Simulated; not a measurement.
All by the program, PBEsol, independent particles, without spin-orbit coupling, without spin polarisation; meshes and broadenings differ.

Task: Order these by static polarisability along x, highest first.
A. CdH2S2 sheet (P-3m1), 3.1 Å² an atom
B. CaH2SO sheet (P3m1), 2.7 Å² an atom
C. CdH2SO sheet (P3m1), 2.7 Å² an atom
D. CaH2S2 sheet (C2/m), 3.4 Å² an atom

Result: A (2.01 Å), C (1.57 Å), D (1.33 Å), B (1.13 Å).

For reference: CaH2SO sheet, least direct gap 1.97 eV, static polarisability 1.13 Å, strongest peak along the first axis at 11.05 eV; CdH2SO sheet, least direct gap 1.49 eV, static polarisability 1.57 Å, strongest peak along the first axis at 5.99 eV; CaH2S2 sheet, least direct gap 3.84 eV, static polarisability 1.33 Å, strongest peak along the first axis at 7.01 eV; CdH2S2 sheet, least direct gap 2.49 eV, static polarisability 2.01 Å, strongest peak along the first axis at 5.19 eV.

Cells made by substitution are models, which may or may not match a known phase.

Wall times in the study that this comes from, which may hold more runs than are used here (5 atoms, cutoff 420 eV), on shared hosts:

| run | level | formula | k-mesh | dense mesh | hardware | wall time |
| --- | --- | --- | --- | --- | --- | --- |
| cell relaxation | PBE | CaH2SO | 8×8×1 | – | 4 threads of AMD EPYC 9R45 (Zen 5) | 7.3 s |
| SCF and bands | PBE | CaH2SO | 8×8×1 | – | 4 threads of AMD EPYC 9R45 (Zen 5) | 4 s |
| SCF and optical response | PBEsol | CaH2SO | 8×8×1 | 12×12×1 | 4 threads of AMD EPYC 9R45 (Zen 5) | 19 s |
| cell relaxation | PBE | CdH2SO | 8×8×1 | – | 4 threads of Intel Xeon Platinum 8488C (Sapphire Rapids) | 14 s |
| SCF and bands | PBE | CdH2SO | 8×8×1 | – | 4 threads of Intel Xeon Platinum 8488C (Sapphire Rapids) | 8.4 s |
| SCF and optical response | PBEsol | CdH2SO | 8×8×1 | 12×12×1 | 4 threads of Intel Xeon Platinum 8488C (Sapphire Rapids) | 37 s |
| cell relaxation | PBE | CaH2S2 | 7×7×1 | – | 4 threads of Intel Xeon Platinum 8375C at 2.90GHz (Ice Lake) | 23 s |
| SCF and bands | PBE | CaH2S2 | 7×7×1 | – | 4 threads of Intel Xeon Platinum 8375C at 2.90GHz (Ice Lake) | 5.9 s |
| SCF and optical response | PBEsol | CaH2S2 | 7×7×1 | 10×10×1 | 4 threads of Intel Xeon Platinum 8375C at 2.90GHz (Ice Lake) | 29 s |
| cell relaxation | PBE | CdH2S2 | 7×7×1 | – | 4 threads of Intel Xeon Platinum 8488C (Sapphire Rapids) | 16 s |
| SCF and bands | PBE | CdH2S2 | 7×7×1 | – | 4 threads of Intel Xeon Platinum 8488C (Sapphire Rapids) | 3.3 s |
| SCF and optical response | PBEsol | CdH2S2 | 7×7×1 | 12×12×1 | 4 threads of Intel Xeon Platinum 8488C (Sapphire Rapids) | 15 s |
